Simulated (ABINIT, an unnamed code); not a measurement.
# Quasiparticle gap of LiCl (P6_3mc) in ABINIT, part 2 of 3

Wanted: ground state, empty states, screening and self-energy for LiCl (P6_3mc).

ABINIT 10.8.3; LDA and many-body steps on it, plane waves. Known limits of the many-body steps: not at the basis limit; coarse k mesh.

So far. Step 2 (Ground state): The gap is direct, at Γ.

## Step 3: Bands along the symmetry lines

Level of this step: DFT, LDA, plane waves, norm-conserving pseudopotentials (ABINIT).

Levels along a band path, at the cheap level, show where the edges lie and whether the meshes to come will hold them.

Input file run.abi:

```
acell 3*1.0 Angstrom
rprim 
  3.924882208329 0.000000000018 0.000000000000
  -1.962441104180 3.399047699266 0.000000000000
  0.000000000000 0.000000000000 6.357161000000
ntypat 2
znucl 3 17
natom 4
typat 1 1 2 2
xred 
  0.666666666667 0.333333333333 0.876017000000
  0.333333333333 0.666666666667 0.376017000000
  0.666666666667 0.333333333333 0.498984000000
  0.333333333333 0.666666666667 0.998984000000
pp_dirpath "pseudos"
pseudos "Li.upf, Cl.upf"
ecut 33
iscf -2
irdden 1
kptopt 0
nkpt 75
kpt 
  0.00000000 0.00000000 0.00000000
  0.06250000 0.00000000 0.00000000
  0.12500000 0.00000000 0.00000000
  0.18750000 0.00000000 0.00000000
  0.25000000 0.00000000 0.00000000
  0.31250000 0.00000000 0.00000000
  0.37500000 0.00000000 0.00000000
  0.43750000 0.00000000 0.00000000
  0.50000000 0.00000000 0.00000000
  0.47916667 0.04166667 0.00000000
  0.45833333 0.08333333 0.00000000
  0.43750000 0.12500000 0.00000000
  0.41666666 0.16666666 0.00000000
  0.39583333 0.20833333 0.00000000
  0.37500000 0.25000000 0.00000000
  0.35416666 0.29166666 0.00000000
  0.33333333 0.33333333 0.00000000
  0.29166666 0.29166666 0.00000000
  0.25000000 0.25000000 0.00000000
  0.20833333 0.20833333 0.00000000
  0.16666666 0.16666666 0.00000000
  0.12500000 0.12500000 0.00000000
  0.08333333 0.08333333 0.00000000
  0.04166667 0.04166667 0.00000000
  0.00000000 0.00000000 0.00000000
  0.00000000 0.00000000 0.06250000
  0.00000000 0.00000000 0.12500000
  0.00000000 0.00000000 0.18750000
  0.00000000 0.00000000 0.25000000
  0.00000000 0.00000000 0.31250000
  0.00000000 0.00000000 0.37500000
  0.00000000 0.00000000 0.43750000
  0.00000000 0.00000000 0.50000000
  0.06250000 0.00000000 0.50000000
  0.12500000 0.00000000 0.50000000
  0.18750000 0.00000000 0.50000000
  0.25000000 0.00000000 0.50000000
  0.31250000 0.00000000 0.50000000
  0.37500000 0.00000000 0.50000000
  0.43750000 0.00000000 0.50000000
  0.50000000 0.00000000 0.50000000
  0.47916667 0.04166667 0.50000000
  0.45833333 0.08333333 0.50000000
  0.43750000 0.12500000 0.50000000
  0.41666666 0.16666666 0.50000000
  0.39583333 0.20833333 0.50000000
  0.37500000 0.25000000 0.50000000
  0.35416666 0.29166666 0.50000000
  0.33333333 0.33333333 0.50000000
  0.29166666 0.29166666 0.50000000
  0.25000000 0.25000000 0.50000000
  0.20833333 0.20833333 0.50000000
  0.16666666 0.16666666 0.50000000
  0.12500000 0.12500000 0.50000000
  0.08333333 0.08333333 0.50000000
  0.04166667 0.04166667 0.50000000
  0.00000000 0.00000000 0.50000000
  0.50000000 0.00000000 0.50000000
  0.50000000 0.00000000 0.43750000
  0.50000000 0.00000000 0.37500000
  0.50000000 0.00000000 0.31250000
  0.50000000 0.00000000 0.25000000
  0.50000000 0.00000000 0.18750000
  0.50000000 0.00000000 0.12500000
  0.50000000 0.00000000 0.06250000
  0.50000000 -0.00000000 0.00000000
  0.33333333 0.33333333 0.50000000
  0.33333333 0.33333333 0.43750000
  0.33333333 0.33333333 0.37500000
  0.33333333 0.33333333 0.31250000
  0.33333333 0.33333333 0.25000000
  0.33333333 0.33333333 0.18750000
  0.33333333 0.33333333 0.12500000
  0.33333333 0.33333333 0.06250000
  0.33333333 0.33333333 0.00000000
istwfk *1
nband 17
nbdbuf 2
tolwfr 1e-08
nstep 40
prtwf 0
prtvol 0
indata_prefix "in"
outdata_prefix "out"
tmpdata_prefix "tmp"
```

On the command line:

```
OMP_NUM_THREADS=1 mpirun -n 4 abinit run.abi > log
```

Numbers of over 12 decimals in the logs are rounded to 6 here.

The log of the run:

```text
.Version 10.8.3 of ABINIT. v10.8.2 released Aug 2026.

 Symmetries : space group P6_3 m c (#186); Bravais hP (primitive hexag.)
[... echo of the input left out ...]
== DATASET  1 ==================================================================
-   mpi_nproc: 4, omp_nthreads: 1 (-1 if OMP is not activated)

--- !DatasetInfo
iteration_state: {dtset: 1, }
dimensions: {natom: 4, nkpt: 75, mband: 17, nsppol: 1, nspinor: 1, nspden: 1, mpw: 5239, }
cutoff_energies: {ecut:  33.0, pawecutdg:  -1.0, }
electrons: {nelect:   2.00000000E+01, charge:   0.00000000E+00, occopt:   1.00000000E+00, tsmear:   1.00000000E-02, }

 Real(R)+Recip(G) space primitive vectors, cartesian coordinates (Bohr,Bohr^-1):
 R(1)=  7.4169525  0.0000000  0.0000000  G(1)=  0.1348263  0.0778420  0.0000000
 R(2)= -3.7084762  6.4232692  0.0000000  G(2)=  0.0000000  0.1556840  0.0000000
 R(3)=  0.0000000  0.0000000 12.0132932  G(3)=  0.0000000  0.0000000  0.0832411
 Unit cell volume ucvol=  5.7232629E+02 bohr^3
 Angles (23,13,12)=  9.00000000E+01  9.00000000E+01  1.20000000E+02 degrees

 getcut: wavevector=  0.0000  0.0000  0.0000  ngfft=  40  40  64
         ecut(hartree)=     33.000   => boxcut(ratio)=   2.06014

--- Pseudopotential description ------------------------------------------------
- Li Generated using ONCVPSP code by D. R. Hamann
-  3.00000   3.00000  180309                  znucl, zion, pspdat
12 -1012 1 -1 1944                            pspcod,pspxc,lmax,lloc,mmax
     nproj     2     2     0
  pspatm : epsatm=    2.61415252
         --- l  ekb(1:nproj) -->
             0   -4.854561   -1.448487
             1   -2.179236   -0.444438
 pspatm: atomic psp has been read  and splines computed

- Cl Generated using ONCVPSP code by D. R. Hamann
- 17.00000   7.00000  180309                  znucl, zion, pspdat
12 -1012 2 -1 1016                            pspcod,pspxc,lmax,lloc,mmax
     nproj     2     2     2
  pspatm : epsatm=    8.88507506
         --- l  ekb(1:nproj) -->
             0    8.195043    0.715728
[...]
pspatm: atomic psp has been read  and splines computed

--------------------------------------------------------------------------------

================================================================================
 prteigrs : about to open file out_EIG
 Non-SCF case, kpt    1 (  0.00000  0.00000  0.00000), residuals and eigenvalues=
  1.77E-09  6.33E-09  2.57E-09  1.72E-09  2.71E-09  2.18E-09  5.86E-09  3.07E-09
  8.78E-09  3.59E-09  6.36E-09  8.02E-09  4.11E-09  5.65E-09  6.94E-09  2.89E-05
  9.94E-09
 -1.6053E+00 -1.6052E+00 -5.2930E-01 -5.1867E-01 -1.4075E-01 -7.7974E-02
 -7.7974E-02 -6.6453E-02 -6.6453E-02 -6.5774E-02  1.3700E-01  2.2101E-01
  2.8893E-01  2.8893E-01  3.0149E-01  3.1746E-01  3.2258E-01
 Non-SCF case, kpt    2 (  0.06250  0.00000  0.00000), residuals and eigenvalues=
[...]
Non-SCF case, kpt   74 (  0.33333  0.33333  0.06250), residuals and eigenvalues=
[...]
2.8332E-01  2.8332E-01  3.3208E-01  3.3208E-01  3.7118E-01
 Non-SCF case, kpt   75 (  0.33333  0.33333  0.00000), residuals and eigenvalues=
[...]
-1.6052E+00 -1.6052E+00 -5.1668E-01 -5.1668E-01 -1.3052E-01 -1.0964E-01
 -1.0964E-01 -1.0073E-01 -9.4809E-02 -9.4809E-02  2.0440E-01  2.6555E-01
  2.8667E-01  2.8667E-01  3.2967E-01  3.2967E-01  3.7056E-01

--- !ResultsGS
iteration_state: {dtset: 1, }
comment   : Summary of ground state results
lattice_vectors:
- [  7.4169525,   0.0000000,   0.0000000, ]
- [ -3.7084762,   6.4232692,   0.0000000, ]
- [  0.0000000,   0.0000000,  12.0132932, ]
lattice_lengths: [   7.41695,    7.41695,   12.01329, ]
lattice_angles: [ 90.000,  90.000, 120.000, ] # degrees, (23, 13, 12)
lattice_volume:   5.7232629E+02
convergence: {deltae:  0.000E+00, res2:  0.000E+00, residm:  9.995E-09, diffor:  0.000E+00, }
etotal    :  -4.73006987E+01
entropy   :   0.00000000E+00
fermie    :  -6.57742640E-02
cartesian_stress_tensor: null
pressure_GPa: null
xred      :
- [  6.6667E-01,   3.3333E-01,   8.7602E-01, Li]
- [  3.3333E-01,   6.6667E-01,   3.7602E-01, Li]
- [  6.6667E-01,   3.3333E-01,   4.9898E-01, Cl]
- [  3.3333E-01,   6.6667E-01,   9.9898E-01, Cl]
cartesian_forces: null
force_length_stats: {min: null, max: null, mean: null, }

 Integrated electronic density in atomic spheres:
 ------------------------------------------------
 Atom  Sphere_radius  Integrated_density
[...]
================================================================================

 ----iterations are completed or convergence reached----

 Mean square residual over all n,k,spin=   51.917E-10; max=  99.949E-10
 reduced coordinates (array xred) for    4 atoms
[...]
0.666666666667      0.333333333333      0.498984000000
       0.333333333333      0.666666666667      0.998984000000

 cartesian coordinates (angstrom) at end:
    1      1.962441     1.133016     5.568981
    2     -1.033e-11     2.266032     2.390401
    3      1.962441     1.133016     3.172122
    4     -1.033e-11     2.266032     6.350702
 length scales=  1.889726125908  1.889726125908  1.889726125908 bohr
              =  1.000000000000  1.000000000000  1.000000000000 angstroms
 prteigrs : about to open file out_EIG
 Eigenvalues (hartree) for nkpt=  75  k points:
 kpt#   1, nband= 17, wtk=  1.00000, kpt=  0.0000  0.0000  0.0000 (reduced coord)
[...]
kpt#   2, nband= 17, wtk=  1.00000, kpt=  0.0625  0.0000  0.0000 (reduced coord)
[...]
kpt#   3, nband= 17, wtk=  1.00000, kpt=  0.1250  0.0000  0.0000 (reduced coord)
[...]
kpt#  74, nband= 17, wtk=  1.00000, kpt=  0.3333  0.3333  0.0625 (reduced coord)
[...]
0.37118
 kpt#  75, nband= 17, wtk=  1.00000, kpt=  0.3333  0.3333  0.0000 (reduced coord)
  -1.60517   -1.60517   -0.51668   -0.51668   -0.13052   -0.10964   -0.10964   -0.10073
  -0.09481   -0.09481    0.20440    0.26555    0.28667    0.28667    0.32967    0.32967
   0.37056

== END DATASET(S) ==============================================================
================================================================================

 -outvars: echo values of variables after computation  --------
            nband          17
             nkpt          75
          spgroup         186
 [... the other variables as echoed above ...]

 Calculation completed.
```

Numbers from this step:

```
gap                        : 5.518 eV
k of the valence top       : 0, 0, 0
k of the conduction bottom : 0, 0, 0
least direct gap           : 5.518 eV
```

The gap is 5.518 eV, as in the run before at this level.

Electronic bands along the path, in eV, zero at the top of the highest filled band:

```tsv
point	band 7	band 8	band 9	band 10	band 11	band 12	band 13	band 14
Γ	-0.33	-0.02	-0.02	0.00	5.52	7.80	9.65	9.65
halfway	-0.80	-0.62	-0.18	-0.15	6.65	8.53	8.84	9.86
M	-1.12	-0.86	-0.57	-0.30	7.44	7.60	8.70	9.94
halfway	-1.15	-0.93	-0.66	-0.54	7.49	8.24	8.83	9.97
K	-1.19	-0.95	-0.79	-0.79	7.35	9.02	9.59	9.59
halfway	-1.05	-0.59	-0.33	-0.24	7.01	8.45	9.29	9.32
Γ	-0.33	-0.02	-0.02	0.00	5.52	7.80	9.65	9.65
halfway	-0.29	-0.29	-0.07	-0.07	5.94	7.56	9.67	9.67
A	-0.18	-0.18	-0.18	-0.18	6.83	6.83	9.83	9.83
halfway	-0.58	-0.58	-0.40	-0.40	7.20	7.20	9.43	9.43
L	-0.60	-0.60	-0.58	-0.58	7.00	7.00	9.56	9.56
halfway	-0.97	-0.97	-0.44	-0.44	7.47	7.47	9.37	9.37
H	-1.39	-1.39	-0.41	-0.41	8.33	8.33	8.45	8.45
halfway	-0.68	-0.68	-0.44	-0.44	7.37	7.37	9.33	9.33
A	-0.18	-0.18	-0.18	-0.18	6.83	6.83	9.83	9.83
jump to L	-0.60	-0.60	-0.58	-0.58	7.00	7.00	9.56	9.56
halfway	-0.91	-0.79	-0.49	-0.39	7.02	7.43	9.52	9.58
M	-1.12	-0.86	-0.57	-0.30	7.44	7.60	8.70	9.94
jump to H	-1.39	-1.39	-0.41	-0.41	8.33	8.33	8.45	8.45
halfway	-1.37	-1.09	-0.57	-0.57	7.71	8.81	8.81	8.92
K	-1.19	-0.95	-0.79	-0.79	7.35	9.02	9.59	9.59
```

## Step 4: Empty states on the mesh, 3×3×2 mesh, 222 bands

The sums over transitions need many empty states on a uniform mesh; this step solves for them.

Input file run.abi:

```
acell 3*1.0 Angstrom
rprim 
  3.924882208329 0.000000000018 0.000000000000
  -1.962441104180 3.399047699266 0.000000000000
  0.000000000000 0.000000000000 6.357161000000
ntypat 2
znucl 3 17
natom 4
typat 1 1 2 2
xred 
  0.666666666667 0.333333333333 0.876017000000
  0.333333333333 0.666666666667 0.376017000000
  0.666666666667 0.333333333333 0.498984000000
  0.333333333333 0.666666666667 0.998984000000
pp_dirpath "pseudos"
pseudos "Li.upf, Cl.upf"
ecut 33
ngkpt 3 3 2
nshiftk 1
shiftk 0 0 0
kptopt 1
chksymbreak 0
iscf -2
irdden 1
istwfk *1
nband 222
nbdbuf 20
tolwfr 1e-09
nstep 60
prtvol 0
indata_prefix "in"
outdata_prefix "out"
tmpdata_prefix "tmp"
```

The log of the run:

```text
.Version 10.8.3 of ABINIT. v10.8.2 released Aug 2026.

 Symmetries : space group P6_3 m c (#186); Bravais hP (primitive hexag.)
[... echo of the input left out ...]
== DATASET  1 ==================================================================
-   mpi_nproc: 4, omp_nthreads: 1 (-1 if OMP is not activated)

--- !DatasetInfo
iteration_state: {dtset: 1, }
dimensions: {natom: 4, nkpt: 6, mband: 222, nsppol: 1, nspinor: 1, nspden: 1, mpw: 5228, }
cutoff_energies: {ecut:  33.0, pawecutdg:  -1.0, }
electrons: {nelect:   2.00000000E+01, charge:   0.00000000E+00, occopt:   1.00000000E+00, tsmear:   1.00000000E-02, }

 Real(R)+Recip(G) space primitive vectors, cartesian coordinates (Bohr,Bohr^-1):
 R(1)=  7.4169525  0.0000000  0.0000000  G(1)=  0.1348263  0.0778420  0.0000000
 R(2)= -3.7084762  6.4232692  0.0000000  G(2)=  0.0000000  0.1556840  0.0000000
 R(3)=  0.0000000  0.0000000 12.0132932  G(3)=  0.0000000  0.0000000  0.0832411
 Unit cell volume ucvol=  5.7232629E+02 bohr^3
 Angles (23,13,12)=  9.00000000E+01  9.00000000E+01  1.20000000E+02 degrees

 getcut: wavevector=  0.0000  0.0000  0.0000  ngfft=  40  40  64
         ecut(hartree)=     33.000   => boxcut(ratio)=   2.06014

--- Pseudopotential description ------------------------------------------------
- Li Generated using ONCVPSP code by D. R. Hamann
-  3.00000   3.00000  180309                  znucl, zion, pspdat
12 -1012 1 -1 1944                            pspcod,pspxc,lmax,lloc,mmax
     nproj     2     2     0
  pspatm : epsatm=    2.61415252
         --- l  ekb(1:nproj) -->
             0   -4.854561   -1.448487
             1   -2.179236   -0.444438
 pspatm: atomic psp has been read  and splines computed

- Cl Generated using ONCVPSP code by D. R. Hamann
- 17.00000   7.00000  180309                  znucl, zion, pspdat
12 -1012 2 -1 1016                            pspcod,pspxc,lmax,lloc,mmax
     nproj     2     2     2
  pspatm : epsatm=    8.88507506
         --- l  ekb(1:nproj) -->
             0    8.195043    0.715728
[...]
pspatm: atomic psp has been read  and splines computed

--------------------------------------------------------------------------------

================================================================================
 prteigrs : about to open file out_EIG
 Non-SCF case, kpt    1 (  0.00000  0.00000  0.00000), residuals and eigenvalues=
  7.92E-11  7.09E-11  8.29E-11  8.44E-11  8.91E-11  8.76E-11  1.70E-10  8.56E-11
  1.48E-10  1.63E-10  3.99E-11  5.54E-11  4.60E-11  6.34E-11  7.22E-11  1.04E-10
  4.21E-11  1.06E-10  3.73E-11  8.57E-11  6.57E-11  7.91E-11  9.34E-11  1.40E-10
[...]
2.35E-05  3.51E-05  1.42E-05  2.95E-04  2.41E-04  2.44E-03
 -1.6053E+00 -1.6052E+00 -5.2930E-01 -5.1867E-01 -1.4075E-01 -7.7974E-02
 -7.7974E-02 -6.6453E-02 -6.6453E-02 -6.5774E-02  1.3700E-01  2.2101E-01
[...]
3.6489E+00  3.6491E+00  3.6539E+00  3.6549E+00  3.6764E+00  3.6979E+00
 prteigrs : prtvol=0 or 1, do not print more k-points.

--- !ResultsGS
iteration_state: {dtset: 1, }
comment   : Summary of ground state results
lattice_vectors:
- [  7.4169525,   0.0000000,   0.0000000, ]
- [ -3.7084762,   6.4232692,   0.0000000, ]
- [  0.0000000,   0.0000000,  12.0132932, ]
lattice_lengths: [   7.41695,    7.41695,   12.01329, ]
lattice_angles: [ 90.000,  90.000, 120.000, ] # degrees, (23, 13, 12)
lattice_volume:   5.7232629E+02
convergence: {deltae:  0.000E+00, res2:  0.000E+00, residm:  9.935E-10, diffor:  0.000E+00, }
etotal    :  -4.73006987E+01
entropy   :   0.00000000E+00
fermie    :  -6.57742640E-02
cartesian_stress_tensor: null
pressure_GPa: null
xred      :
- [  6.6667E-01,   3.3333E-01,   8.7602E-01, Li]
- [  3.3333E-01,   6.6667E-01,   3.7602E-01, Li]
- [  6.6667E-01,   3.3333E-01,   4.9898E-01, Cl]
- [  3.3333E-01,   6.6667E-01,   9.9898E-01, Cl]
cartesian_forces: null
force_length_stats: {min: null, max: null, mean: null, }

 Integrated electronic density in atomic spheres:
 ------------------------------------------------
 Atom  Sphere_radius  Integrated_density
[...]
================================================================================

 ----iterations are completed or convergence reached----

 Mean square residual over all n,k,spin=   29.920E-11; max=  99.348E-11
 reduced coordinates (array xred) for    4 atoms
[...]
0.666666666667      0.333333333333      0.498984000000
       0.333333333333      0.666666666667      0.998984000000

 cartesian coordinates (angstrom) at end:
    1      1.962441     1.133016     5.568981
    2     -1.033e-11     2.266032     2.390401
    3      1.962441     1.133016     3.172122
    4     -1.033e-11     2.266032     6.350702
 length scales=  1.889726125908  1.889726125908  1.889726125908 bohr
              =  1.000000000000  1.000000000000  1.000000000000 angstroms
 prteigrs : about to open file out_EIG
 Eigenvalues (hartree) for nkpt=   6  k points:
 kpt#   1, nband=222, wtk=  0.05556, kpt=  0.0000  0.0000  0.0000 (reduced coord)
[...]
3.44101    3.44101    3.45866    3.46131    3.51500    3.51815    3.51815    3.54670
   3.54670    3.57537    3.60798    3.60799    3.61495    3.63931    3.63933    3.64250
   3.64885    3.64907    3.65388    3.65493    3.67635    3.69790
 prteigrs : prtvol=0 or 1, do not print more k-points.

== END DATASET(S) ==============================================================
================================================================================

 -outvars: echo values of variables after computation  --------
            nband         222
             nkpt           6
          spgroup         186
 [... the other variables as echoed above ...]

 Calculation completed.
```

Numbers from this step:

| Property | Result |
| --- | --- |
| gap | 5.518 eV |
| k of the valence top | 0, 0, 0 |
| k of the conduction bottom | 0, 0, 0 |
| least direct gap | 5.518 eV |
| k points computed | 6 |
| lowest point of the top converged band, above the valence top | 94.7324 eV |

On this mesh the gap is 5.518 eV.

## Step 5: Screening, 3×3×2 mesh, 202 bands, screening to 176.9 eV

The RPA dielectric matrix is built and inverted for each q.

This step: RPA screening on LDA, plane waves, norm-conserving pseudopotentials.

Edit run.abi of step 4 so:

```diff
@@ -22,10 +22,11 @@
 chksymbreak 0
-iscf -2
-irdden 1
 istwfk *1
-nband 222
-nbdbuf 20
-tolwfr 1e-09
-nstep 60
-prtvol 0
+occopt 1
+irdwfk 1
+optdriver 3
+nband 202
+ecuteps 6.5
+inclvkb 2
+awtr 1
+symchi 1
 indata_prefix "in"
```

The log of the run:

```text
.Version 10.8.3 of ABINIT. v10.8.2 released Aug 2026.

 Symmetries : space group P6_3 m c (#186); Bravais hP (primitive hexag.)
[... echo of the input left out ...]
== DATASET  1 ==================================================================
-   mpi_nproc: 4, omp_nthreads: 1 (-1 if OMP is not activated)

--- !DatasetInfo
iteration_state: {dtset: 1, }
dimensions: {natom: 4, nkpt: 6, mband: 202, nsppol: 1, nspinor: 1, nspden: 1, mpw: 5228, }
cutoff_energies: {ecut:  33.0, pawecutdg:  -1.0, }
electrons: {nelect:   2.00000000E+01, charge:   0.00000000E+00, occopt:   1.00000000E+00, tsmear:   1.00000000E-02, }

 SCREENING: Calculation of the susceptibility and dielectric matrices

 Based on a program developped by R.W. Godby, V. Olevano, G. Onida, and L. Reining.
 Incorporated in ABINIT by V. Olevano, G.-M. Rignanese, and M. Torrent.
.Using double precision arithmetic ; gwpc =  8

[... cell and pseudopotentials left out ...]
--------------------------------------------------------------------------------

 ==== K-mesh for the wavefunctions ====
 Number of points in the irreducible wedge :     6
[... list of points left out ...]
 Together with 12 symmetry operations and time-reversal symmetry
 yields    18 points in the full Brillouin Zone.

 ==== Q-mesh for the screening function ====
 Number of points in the irreducible wedge :     6
[... list of points left out ...]
 Together with 12 symmetry operations and time-reversal symmetry
 yields    18 points in the full Brillouin Zone.

 setmesh: FFT mesh size selected  =    25x   25x   48
          total number of points  =        30000

 vcoul_init : cutoff-mode = AUXILIARY_FUNCTION
 q-points for optical limit:   1
     1)      0.000010    0.000020    0.000030

- screening: taking advantage of time-reversal symmetry
- Maximum band index for partially occupied states nbvw = 10
- Remaining bands to be divided among processors   nbcw = 192
- Number of bands treated by each node ~48

 Number of electrons calculated from density =   20.0000; Expected =   20.0000
 average of density, n =  0.034945
 r_s =    1.8975
 omega_plasma =   18.0322 [eV]

 calculating chi0 at frequencies [eV] :
  1    0.000000E+00    0.000000E+00
  2    0.000000E+00    1.803220E+01

--------------------------------------------------------------------------------
  q-point number  1        q = ( 0.000000, 0.000000, 0.000000) [r.l.u.]
--------------------------------------------------------------------------------
[... chi0 elements left out ...]
 For q-point:  0.000010 0.000020 0.000030
  dielectric constant =   2.4428
  dielectric constant without local fields =   2.8952

  Average fulfillment of the sum rule on Im[epsilon] for q-point    1 :     79.85  [%]
[... wings left out ...]
  q-point number  2        q = ( 0.333333, 0.000000, 0.000000) [r.l.u.]
--------------------------------------------------------------------------------
[... chi0 elements left out ...]
  Average fulfillment of the sum rule on Im[epsilon] for q-point    2 :     82.07  [%]

 [... 4 further q-points ...]
```

Numbers from this step:

- ε∞ with local fields, on this mesh, along the program's q direction: 2.443
- the same without local fields: 2.895
- plasma frequency: 18.03 eV
- plane waves in the screening matrix: 463

Local fields lower ε∞ by 16 %. On a Γ-centred mesh this coarse the value itself is usually too large, while a short band sum pulls it down.

(Continued in part 3 of 3.)

[Paths, hosts, dates, memory and timing lines, banners, echoed tables and standing remarks are left out of the program output.]

[Logs are printed without paths, hosts, clocks, repeated set-up lines and the standing remarks that a program may print on its own settings, such as how far it seeks lower states.]

[Runs of the session that timed out or met a known fault of the program may be left out.]

[Hosts, paths, dates, database ids (printed as entryN), source tags and the programs' standing remarks are cut or masked in the printed files.]

[G0W0 gaps are taken among the corrected bands and points alone; a level outside them can change the order at an edge.]

[Where the unnamed code stands beside ABINIT at settings called matched, ABINIT's density can come from a denser mesh and the files from another edition; pairs whose starting gaps differed by over 0.03 eV were left out, so agreement reads better than it is.]
